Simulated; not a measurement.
## AlAs (F-43m) under biaxial strain in the (001) plane

Aim: how do the optical modes of AlAs (F-43m) shift and split under this strain?

Calculated with an electronic-structure code; DFT LDA, scalar-relativistic, plane waves, PAW; PAW set soft_1.

This is a report of a sequence of runs, with most program output left out.

**1. Set-up**

The structure is cubic, space group F-43m (No. 216). The conventional cell has a = 5.661 Å, b = 5.661 Å, c = 5.661 Å, α = 90.00°, β = 90.00°, γ = 90.00°. Nearest to Al lie 4 As at 2.45 Å. Nearest to As lie 4 Al at 2.45 Å. Farther neighbours are not listed.

As a file:

```cif
data_structure
_symmetry_space_group_name_H-M 'F-43m'
_symmetry_Int_Tables_number 216
_cell_length_a 5.6608
_cell_length_b 5.6608
_cell_length_c 5.6608
_cell_angle_alpha 90.000
_cell_angle_beta 90.000
_cell_angle_gamma 90.000
_cell_volume 181.40
loop_
_atom_site_label
_atom_site_type_symbol
_atom_site_symmetry_multiplicity
_atom_site_Wyckoff_symbol
_atom_site_fract_x
_atom_site_fract_y
_atom_site_fract_z
_atom_site_occupancy
Al1 Al 4 a 0.00000 0.00000 0.00000 1
As1 As 4 c 0.25000 0.25000 0.25000 1
```

**2. Relaxation**

The cell and atoms are relaxed, since residual forces and stress would shift the frequencies.

Contents of input.yaml:

```yaml
crystal:
  lattice:
    - [0.0, 2.8304, 2.8304]
    - [2.8304, 0.0, 2.8304]
    - [2.8304, 2.8304, 0.0]
  atoms:
    - { symbol: Al, position: [0.0, 0.0, 0.0] }
    - { symbol: As, position: [0.75, 0.75, 0.75] }
kpoints:
  mp_grid: { grid: [8, 8, 8] }
hamiltonian:
  xc: lda
  pseudopotentials: { kind: paw, paw: { folder: soft_1 }, xc_functional: pbe }
scf:
  occupations: { method: gaussian, width: 0.02 }
output:
  forces: true
  stress: true
  eigenvalues: true
relax:
  adjacent_minimum: "off"
  f_tol: 0.005
  max_steps: 80
  cell: { stress_tol: 0.05 }
```

Launch:

```sh
$ dft run input.yaml --threads 4 --pin off --max-ram 10240MiB --backend cpu --events-out ev --progress --plain --runs-dir out
```

Run time: 5.7 s. Hardware: 4 threads of Intel Xeon at 2.50GHz (Skylake/Cascade Lake), shared host; peak memory 0.36 GiB.

The steps of the relaxation:

| step | energy less that of the first step (eV) | largest force component (eV/Å) | pressure (GPa) | volume (Å³) |
| --- | --- | --- | --- | --- |
| 1 | 0.0000 | 0.0000 | -1.23 | 45.35 |
| 2 | -0.0030 | 0.0000 | -0.17 | 44.69 |
| 3 | -0.0031 | 0.0000 | 0.00 | 44.59 |
| 4* | -0.0030 | 0.0000 | 0.00 | 44.59 |

Relaxation steps marked * repeat the geometry before them on a plane-wave basis chosen anew for their cell, so energy and pressure can jump there.

The run keeps the 24 symmetry operations that it works with, so distortions that break them were not tested.

| conventional cell, symmetrised | before | after | change |
| --- | --- | --- | --- |
| a (Å) | 5.661 | 5.629 | -0.6 % |
| b (Å) | 5.661 | 5.629 | -0.6 % |
| c (Å) | 5.661 | 5.629 | -0.6 % |
| volume (Å³/atom) | 22.67 | 22.29 | -1.7 % |

Final coordinates:

```cif
data_structure
_symmetry_space_group_name_H-M 'P 1'
_symmetry_Int_Tables_number 1
_cell_length_a 3.9802
_cell_length_b 3.9802
_cell_length_c 3.9802
_cell_angle_alpha 60.000
_cell_angle_beta 60.000
_cell_angle_gamma 60.000
_cell_volume 44.59
loop_
_atom_site_label
_atom_site_type_symbol
_atom_site_fract_x
_atom_site_fract_y
_atom_site_fract_z
_atom_site_occupancy
Al1 Al 0.00000 0.00000 0.00000 1
As2 As 0.75000 0.75000 0.75000 1
```

Numbers from this step:

- pressure: 0.001912 GPa
- gap on the k-mesh: 1.324 eV
- volume per atom: 22.29 Å³

In this step the volume went from 22.67 to 22.29 Å³/atom.

**3. Tight relaxation**

A first tight relaxation and response on 8×8×8 k points, not shown, drew a warning on the mesh, so the tight relaxation is repeated on 12×12×12 points.

input.yaml, the sections that differ from step 2:

```yaml
crystal:
  lattice:
    - [0.0, 2.8144367136, 2.8144367136]
    - [2.8144367136, 0.0, 2.8144367136]
    - [2.8144367136, 2.8144367136, 0.0]
  atoms:
    - { symbol: Al, position: [0.0, 0.0, 0.0] }
    - { symbol: As, position: [0.75, 0.75, 0.75] }
kpoints:
  mp_grid: { grid: [12, 12, 12] }
scf:
  occupations: { method: fixed }
relax:
  adjacent_minimum: "off"
  f_tol: 0.001
  max_steps: 60
  cell: { stress_tol: 0.01 }
# hamiltonian, output: as in step 2
```

Wall time 6.4 s (4 threads); peak memory 0.39 GiB; 21 s of CPU time.

Little changed from the start: no atom moved by 0.005 Å and no cell edge by 0.1 %.

Numbers from this step:

```yaml
pressure: 0.004054 GPa
gap_on_the_k_mesh: 1.325 eV
```

The forces vanish by symmetry and the pressure is 0.004 GPa, within the tolerances set. The cell now holds 22.29 Å³/atom.

**4. Zone-centre response at rest**

The modes at rest are the reference of the series, and the response to a field gives the dielectric tensor and the Born charges.

Changes to input.yaml since step 3:

```diff
@@ -16,9 +16,6 @@
 output:
-  forces: true
-  stress: true
   eigenvalues: true
-relax:
-  adjacent_minimum: "off"
-  f_tol: 0.001
-  max_steps: 60
-  cell: { stress_tol: 0.01 }
+phonons:
+  method: dfpt
+  dielectric: true
+  rigid_motions: translations
```

Wall time 73 s (4 threads); peak memory 0.86 GiB; 4.1 min of CPU time.

Numbers from this step:

```yaml
sum_rule_residual_before_enforcement: 5.04e-5 eV/Å²
miss_of_the_charge_sum_rule: 3.17e-5 e
estimated_error_of_the_dielectric_tensor: 0.02671
estimated_error_of_the_born_charges: 0.01559 e
point_group: -43m
highest_optical_mode_at_the_zone_centre_no_lo_to_term: 358.4 cm⁻¹
lowest_optical_zone_centre_mode: 358.4 cm⁻¹
mean_high_frequency_dielectric_constant: 9.438
largest_born_charge_third_of_the_trace: 2.148 e
mean_static_dielectric_constant: 11.44
top_of_the_zone_centre_spectrum_with_the_field: 394.5 cm⁻¹
```

Without the LO-TO term. Patterns of degenerate modes are one choice out of their space. The modes at Γ (shares of kinetic energy by element, %):

| mode | frequency (cm⁻¹) | symmetry | Al % | As % |
| --- | --- | --- | --- | --- |
| 1 | 0.0 | acoustic | 26 | 74 |
| 2 | 0.0 | acoustic | 26 | 74 |
| 3 | 0.0 | acoustic | 26 | 74 |
| 4 | 358.4 | T2 | 74 | 26 |
| 5 | 358.4 | T2 | 74 | 26 |
| 6 | 358.4 | T2 | 74 | 26 |

Displacements in mode 5 (358.4 cm⁻¹), the largest set to 1:
```
Al1  0.00  1.00  0.00
As2  0.00 -0.36  0.00
```

Optical modes at the zone centre, without and with the macroscopic field of the longitudinal modes; each column is sorted by frequency, so a row need not hold one and the same mode. Modes with and without the field, by row:

| rank among optical modes | no field (cm⁻¹) | q along (1, 0, 0) (cm⁻¹) |
| --- | --- | --- |
| 1 | 358.4 | 358.4 |
| 2 | 358.4 | 358.4 |
| 3 | 358.4 | 394.5 |

Born charge (rows field, columns displacement) (e), principal values of the symmetric part by kind of site:

| atom | atoms with these values | low | middle | high | mean |
| --- | --- | --- | --- | --- | --- |
| Al1 | 1 | 2.15 | 2.15 | 2.15 | 2.15 |
| As2 | 1 | -2.15 | -2.15 | -2.15 | -2.15 |

In full for As2:

```
-2.15  0.00  0.00
 0.00 -2.15  0.00
 0.00  0.00 -2.15
```

High-frequency dielectric tensor:

```
9.44 0.00 0.00
0.00 9.44 0.00
0.00 0.00 9.44
```

Static dielectric tensor (ions relaxed, fixed cell):

```
11.44  0.00  0.00
 0.00 11.44  0.00
 0.00  0.00 11.44
```

Transverse modes. Lines of the infrared spectrum (strongest = 100):

| position (cm⁻¹) | label | relative intensity |
| --- | --- | --- |
| 358 | T2 | 100 |

Before it was imposed, the acoustic sum rule was missed by 5.0e-5 eV/Å² and the charge sum rule by 3.2e-5 e. Small misses are needed for a sound result but don't prove that mesh and cutoff are converged. The lowest optical mode is real, 358 cm⁻¹.

The log warns of the k mesh: “the force constants stand on the 12×12×12 k-mesh, whose period is 13.70 times the interband length at k = (0.0000, 0.0000, 0.0000), direct gap 1.984 eV, under 14: take them and everything formed from them as unconverged”. So the frequencies of this run count as unconverged too.

**5. Relaxation of a member: biaxial strain of +4 % in the (001) plane**

The cell takes a biaxial strain of +4 % in the (001) plane. The strained lengths are held, while the rest of the cell and the atoms relax.

input.yaml, the sections that differ from step 4:

```yaml
crystal:
  lattice:
    - [0.0, 2.927014182, 2.7254874981]
    - [2.927014182, 0.0, 2.7254874981]
    - [2.927014182, 2.927014182, 0.0]
  atoms:
    - { symbol: Al, position: [0.0, 0.0, 0.0] }
    - { symbol: As, position: [0.75, 0.75, 0.75] }
  conventional_axes: [[-1, 1, 1], [1, -1, 1], [1, 1, -1]]
scf:
  occupations: { method: gaussian, width: 0.02 }
output:
  forces: true
  stress: true
  eigenvalues: true
relax:
  adjacent_minimum: "off"
  f_tol: 0.001
  max_steps: 60
  cell: { stress_tol: 0.01, fix: [a, b, gamma] }
# kpoints, hamiltonian: as in step 4
# phonons: removed
```

Elapsed: 24 s, on 4 threads; peak memory 0.48 GiB.

The steps of the relaxation:

| step | energy less that of the first step (eV) | largest force component (eV/Å) | pressure (GPa) | volume (Å³) |
| --- | --- | --- | --- | --- |
| 1 | 0.0000 | 0.0000 | -3.29 | 46.70 |
| 2 | -0.0016 | 0.0000 | -2.75 | 46.27 |
| 3 | -0.0017 | 0.0000 | -2.61 | 46.16 |
| 4* | -0.0016 | 0.0000 | -2.61 | 46.16 |

Relaxation steps marked * repeat the geometry before them on a plane-wave basis chosen anew for their cell, so energy and pressure can jump there.

Forces are held to the 8 operations that the run works with; a distortion that breaks them can't arise in this run.

| conventional cell, symmetrised | before | after | change |
| --- | --- | --- | --- |
| a (Å) | 4.139 | 4.139 | -0.0 % |
| b (Å) | 4.139 | 4.139 | -0.0 % |
| c (Å) | 5.451 | 5.388 | -1.2 % |
| volume (Å³/atom) | 23.35 | 23.08 | -1.2 % |

Final coordinates:

```
Al As
1.0
     0.00000    2.92701    2.69399
     2.92701    0.00000    2.69399
     2.92701    2.92701    0.00000
Al As
1 1
Direct
  0.00000 0.00000 0.00000
  0.75000 0.75000 0.75000
```

This step gave:

| Property | Result |
| --- | --- |
| pressure | -2.608 GPa |
| gap on the k-mesh | 0.9188 eV |
| volume per atom | 23.08 Å³ |

The forces vanish by symmetry.

**6. Modes of this member: biaxial strain of +4 % in the (001) plane**

The zone-centre modes follow for biaxial strain of +4 % in the (001) plane, with the response to a field.

input.yaml, the sections that differ from step 5:

```yaml
crystal:
  lattice:
    - [0.0, 2.927014182, 2.6939945323]
    - [2.927014182, 0.0, 2.6939945323]
    - [2.927014182, 2.927014182, 0.0]
  atoms:
    - { symbol: Al, position: [0.0, 0.0, 0.0] }
    - { symbol: As, position: [0.75, 0.75, 0.75] }
scf:
  occupations: { method: fixed }
output:
  eigenvalues: true
phonons:
  method: dfpt
  dielectric: true
  rigid_motions: translations
# kpoints, hamiltonian: as in step 5
# relax: removed
```

Wall time 3.9 min (4 threads); peak memory 2 GiB.

Numbers from this step:

- sum-rule residual before enforcement: 2.17e-5 eV/Å²
- miss of the charge sum rule: 1.30e-4 e
- estimated error of the dielectric tensor: 0.03185
- estimated error of the Born charges: 0.01563 e
- point group: -42m
- highest optical mode at the zone centre (no LO-TO term): 343.1 cm⁻¹
- lowest optical zone-centre mode: 336.2 cm⁻¹
- mean high-frequency dielectric constant: 9.872
- largest Born charge (third of the trace): 2.198 e
- mean static dielectric constant: 12.12
- top of the zone-centre spectrum with the field: 383.0 cm⁻¹

Without the LO-TO term. Patterns of degenerate modes are one choice out of their space. Modes at Γ, with each element's share of the kinetic energy:

| mode | frequency (cm⁻¹) | symmetry | Al % | As % |
| --- | --- | --- | --- | --- |
| 1 | 0.0 | acoustic | 26 | 74 |
| 2 | 0.0 | acoustic | 26 | 74 |
| 3 | 0.0 | acoustic | 26 | 74 |
| 4 | 336.2 | B2 | 74 | 26 |
| 5 | 343.1 | E | 74 | 26 |
| 6 | 343.1 | E | 74 | 26 |

Transverse modes. Infrared lines, with heights relative to the strongest:

| position (cm⁻¹) | label | relative intensity |
| --- | --- | --- |
| 336 | B2 | 35 |
| 343 | E | 100 |

Without the LO-TO term the lowest optical mode is real, 336 cm⁻¹, and the highest lies at 343.1 cm⁻¹.

The log warns of the k mesh: “the force constants stand on the 12×12×12 k-mesh, whose period is 12.50 times the interband length at k = (0.0000, 0.0000, 0.0000), direct gap 1.429 eV, under 14: take them and everything formed from them as unconverged”. So the frequencies of this run count as unconverged too.

**7. Relaxation of a member: biaxial strain of -4 % in the (001) plane**

The cell takes a biaxial strain of -4 % in the (001) plane. The strained lengths are held, while the rest of the cell and the atoms relax.

input.yaml, the sections that differ from step 6:

```yaml
crystal:
  lattice:
    - [0.0, 2.7018592452, 2.8970612647]
    - [2.7018592452, 0.0, 2.8970612647]
    - [2.7018592452, 2.7018592452, 0.0]
  atoms:
    - { symbol: Al, position: [0.0, 0.0, 0.0] }
    - { symbol: As, position: [0.75, 0.75, 0.75] }
  conventional_axes: [[-1, 1, 1], [1, -1, 1], [1, 1, -1]]
scf:
  occupations: { method: gaussian, width: 0.02 }
output:
  forces: true
  stress: true
  eigenvalues: true
relax:
  adjacent_minimum: "off"
  f_tol: 0.001
  max_steps: 60
  cell: { stress_tol: 0.01, fix: [a, b, gamma] }
# kpoints, hamiltonian: as in step 6
# phonons: removed
```

Elapsed: 22 s, on 4 threads; peak memory 0.47 GiB; 80 s of CPU time.

Step by step:

| step | energy less that of the first step (eV) | largest force component (eV/Å) | pressure (GPa) | volume (Å³) |
| --- | --- | --- | --- | --- |
| 1 | 0.0000 | 0.0000 | 4.29 | 42.30 |
| 2 | -0.0015 | 0.0000 | 3.53 | 42.63 |
| 3 | -0.0016 | 0.0000 | 3.42 | 42.68 |
| 4* | -0.0016 | 0.0000 | 3.42 | 42.68 |

Relaxation steps marked * repeat the geometry before them on a plane-wave basis chosen anew for their cell, so energy and pressure can jump there.

The run keeps the 8 symmetry operations that it works with, so distortions that break them were not tested.

| conventional cell, symmetrised | before | after | change |
| --- | --- | --- | --- |
| a (Å) | 3.821 | 3.821 | +0.0 % |
| b (Å) | 3.821 | 3.821 | +0.0 % |
| c (Å) | 5.794 | 5.847 | +0.9 % |
| volume (Å³/atom) | 21.15 | 21.34 | +0.9 % |

Final coordinates:

```cif
data_structure
_symmetry_space_group_name_H-M 'P 1'
_symmetry_Int_Tables_number 1
_cell_length_a 3.9808
_cell_length_b 3.9808
_cell_length_c 3.8210
_cell_angle_alpha 61.319
_cell_angle_beta 61.319
_cell_angle_gamma 57.361
_cell_volume 42.68
loop_
_atom_site_label
_atom_site_type_symbol
_atom_site_fract_x
_atom_site_fract_y
_atom_site_fract_z
_atom_site_occupancy
Al1 Al 0.00000 0.00000 0.00000 1
As2 As 0.75000 0.75000 0.75000 1
```

Numbers from this step:

```
pressure          : 3.417 GPa
gap on the k-mesh : 0.9728 eV
volume per atom   : 21.34 Å³
```

The forces vanish by symmetry.

The cell grew by 0.9 % in volume.

**8. Modes of this member: biaxial strain of -4 % in the (001) plane**

The zone-centre modes follow for biaxial strain of -4 % in the (001) plane, with the response to a field.

input.yaml, the sections that differ from step 7:

```yaml
crystal:
  lattice:
    - [0.0, 2.7018592452, 2.923492425]
    - [2.7018592452, 0.0, 2.923492425]
    - [2.7018592452, 2.7018592452, 0.0]
  atoms:
    - { symbol: Al, position: [0.0, 0.0, 0.0] }
    - { symbol: As, position: [0.75, 0.75, 0.75] }
scf:
  occupations: { method: fixed }
output:
  eigenvalues: true
phonons:
  method: dfpt
  dielectric: true
  rigid_motions: translations
# kpoints, hamiltonian: as in step 7
# relax: removed
```

The job ended after 3.7 min (4 threads; peak memory 1.9 GiB; 13 min of CPU time).

This step gave:

| Item | Value |
| --- | --- |
| sum-rule residual before enforcement | 7.80e-5 eV/Å² |
| miss of the charge sum rule | 8.21e-4 e |
| estimated error of the dielectric tensor | 0.02728 |
| estimated error of the Born charges | 0.01659 e |
| highest optical mode at the zone centre (no LO-TO term) | 381.9 cm⁻¹ |
| lowest optical zone-centre mode | 369.4 cm⁻¹ |
| mean high-frequency dielectric constant | 9.385 |
| largest Born charge (third of the trace) | 2.139 e |
| mean static dielectric constant | 11.29 |
| top of the zone-centre spectrum with the field | 423.6 cm⁻¹ |

Without the LO-TO term. Patterns of degenerate modes are one choice out of their space. The modes at Γ (shares of kinetic energy by element, %):

| mode | frequency (cm⁻¹) | symmetry | Al % | As % |
| --- | --- | --- | --- | --- |
| 1 | 0.0 | acoustic | 26 | 74 |
| 2 | 0.0 | acoustic | 26 | 74 |
| 3 | 0.0 | acoustic | 26 | 74 |
| 4 | 369.4 | E | 74 | 26 |
| 5 | 369.4 | E | 74 | 26 |
| 6 | 381.9 | B2 | 74 | 26 |

Transverse modes. Lines of the infrared spectrum (strongest = 100):

| position (cm⁻¹) | label | relative intensity |
| --- | --- | --- |
| 370 | E | 100 |
| 382 | B2 | 68 |

Without the LO-TO term the lowest optical mode is real, 369 cm⁻¹, and the highest lies at 381.9 cm⁻¹.

The log warns of the k mesh: “the force constants stand on the 12×12×12 k-mesh, whose period is 13.60 times the interband length at k = (0.0000, 0.0000, 0.0000), direct gap 2.123 eV, under 14: take them and everything formed from them as unconverged”. So the frequencies of this run count as unconverged too.

**9. The series together**

The members are set side by side, also those not shown above.

Stress is positive in compression; energies are extrapolated to zero smearing, and E0 is that at rest; the axis is the normal of the plane; the edges not held and the atoms are relaxed in each cell. State of the crystal along the series:

| strain (%) | in-plane stress (GPa) | free strain along [001] (%) | E - E0 (meV/atom) | gap on mesh (eV) | ε∞ along the axis | ε∞ across the axis, mean | ε0 along the axis | ε0 across the axis, mean | largest Born charge in size, a third of the trace (e) | top mode with the field, highest of q along x, y and z (cm⁻¹) |
| --- | --- | --- | --- | --- | --- | --- | --- | --- | --- | --- |
| -4 | 5.123 | 3.875 | 27.22 | 0.9728 | 9.709 | 9.223 | 11.95 | 10.97 | 2.139 | 423.6 |
| -3 | 3.714 | 2.936 | 14.98 | 1.066 | 9.605 | 9.246 | 11.78 | 11.04 | 2.138 | 416.2 |
| -2 | 2.395 | 1.978 | 6.514 | 1.155 | 9.526 | 9.29 | 11.64 | 11.14 | 2.139 | 408.9 |
| -1 | 1.16 | 0.9996 | 1.597 | 1.241 | 9.47 | 9.354 | 11.52 | 11.27 | 2.142 | 401.7 |
| 0 | 0.004054 | 0 | 0 | 1.325 | 9.438 | 9.438 | 11.44 | 11.44 | 2.148 | 394.5 |
| 1 | -1.08 | -1.02 | 1.516 | 1.214 | 9.433 | 9.545 | 11.38 | 11.64 | 2.157 | 391.9 |
| 2 | -2.089 | -2.075 | 5.933 | 1.109 | 9.453 | 9.675 | 11.35 | 11.87 | 2.167 | 389.1 |
| 3 | -3.031 | -3.16 | 13.05 | 1.011 | 9.503 | 9.831 | 11.35 | 12.15 | 2.181 | 386.1 |
| 4 | -3.911 | -4.279 | 22.69 | 0.9188 | 9.584 | 10.02 | 11.38 | 12.48 | 2.198 | 383 |

Without the LO-TO term; optical modes are counted from below at rest and tracked from member to member by their patterns, and modes that stay within 0.3 cm⁻¹ of each other stand once; labels, where given, are those at rest; the edges not held and the atoms are relaxed in each cell. Optical modes along the series:

| strain (%) | optical mode 1 T2, singlet (cm⁻¹) | optical mode 2 T2, doublet (cm⁻¹) |
| --- | --- | --- |
| -4 | 381.9 | 369.4 |
| -3 | 375.9 | 367.1 |
| -2 | 369.9 | 364.5 |
| -1 | 364.1 | 361.6 |
| 0 | 358.4 | 358.4 |
| 1 | 352.7 | 354.9 |
| 2 | 347.1 | 351.2 |
| 3 | 341.6 | 347.2 |
| 4 | 336.2 | 343.1 |

Value and slope at zero strain of a cubic (a lower polynomial where under five rows exist) through the rows within 2 % of rest. Slopes at rest:

| mode | frequency (cm⁻¹) | shift per percent of strain (cm⁻¹) | shift per GPa of compressive stress (cm⁻¹) |
| --- | --- | --- | --- |
| optical mode 1 T2, singlet | 358.3 | -5.71 | 5.1 |
| optical mode 2 T2, doublet | 358.3 | -3.34 | 2.98 |

**10. Summary of results**

```yaml
members: 9
highest_optical_mode_at_the_zone_centre_no_lo_to_term_at_rest: 358.4 cm⁻¹
biaxial_modulus_in_the_001_plane: 112 GPa
optical_mode_1_t2_singlet_shift_per_percent: -5.71 cm⁻¹
optical_mode_2_t2_doublet_shift_per_percent: -3.34 cm⁻¹
```

What this shows: The stress changes by 1.12 GPa for each percent, a biaxial modulus of 112 GPa in the (001) plane. For each percent the free edge responds with -1.01 %. The strain lowers the symmetry: the level at 358.4 cm⁻¹ splits, into 381.9 and 369.4 cm⁻¹ at -4 %. The fastest shift in the table of slopes is -5.7 cm⁻¹ for each percent (optical mode 1 T2, singlet), or 5.1 cm⁻¹ for each GPa of compressive stress. For small strain, the measured shift of a line that Raman or infrared light can see, divided by its slope, estimates the stress, if the state of stress is of this kind. For infrared-active modes these slopes hold for the transverse lines; longitudinal ones carry the field and shift otherwise. With the field response the log warns that the k mesh is coarse for the force constants too, so the frequencies are to be taken as unconverged. These are harmonic frequencies at zero temperature: anharmonic shifts, linewidths and thermal expansion are left out. The PAW files were made for PBE; the program adapts parts of them to the functional of the run, but their partial waves stay those of PBE, an approximation that was not tested in this session. Only the zone centre was solved, so an instability at another wavevector cannot show here.

[Logs are printed without paths, hosts, clocks, repeated set-up lines and the standing remarks that a program may print on its own settings, such as how far it seeks lower states.]

[Hosts, paths, dates, database ids (printed as entryN), source tags and the programs' standing remarks are cut or masked in the printed files.]
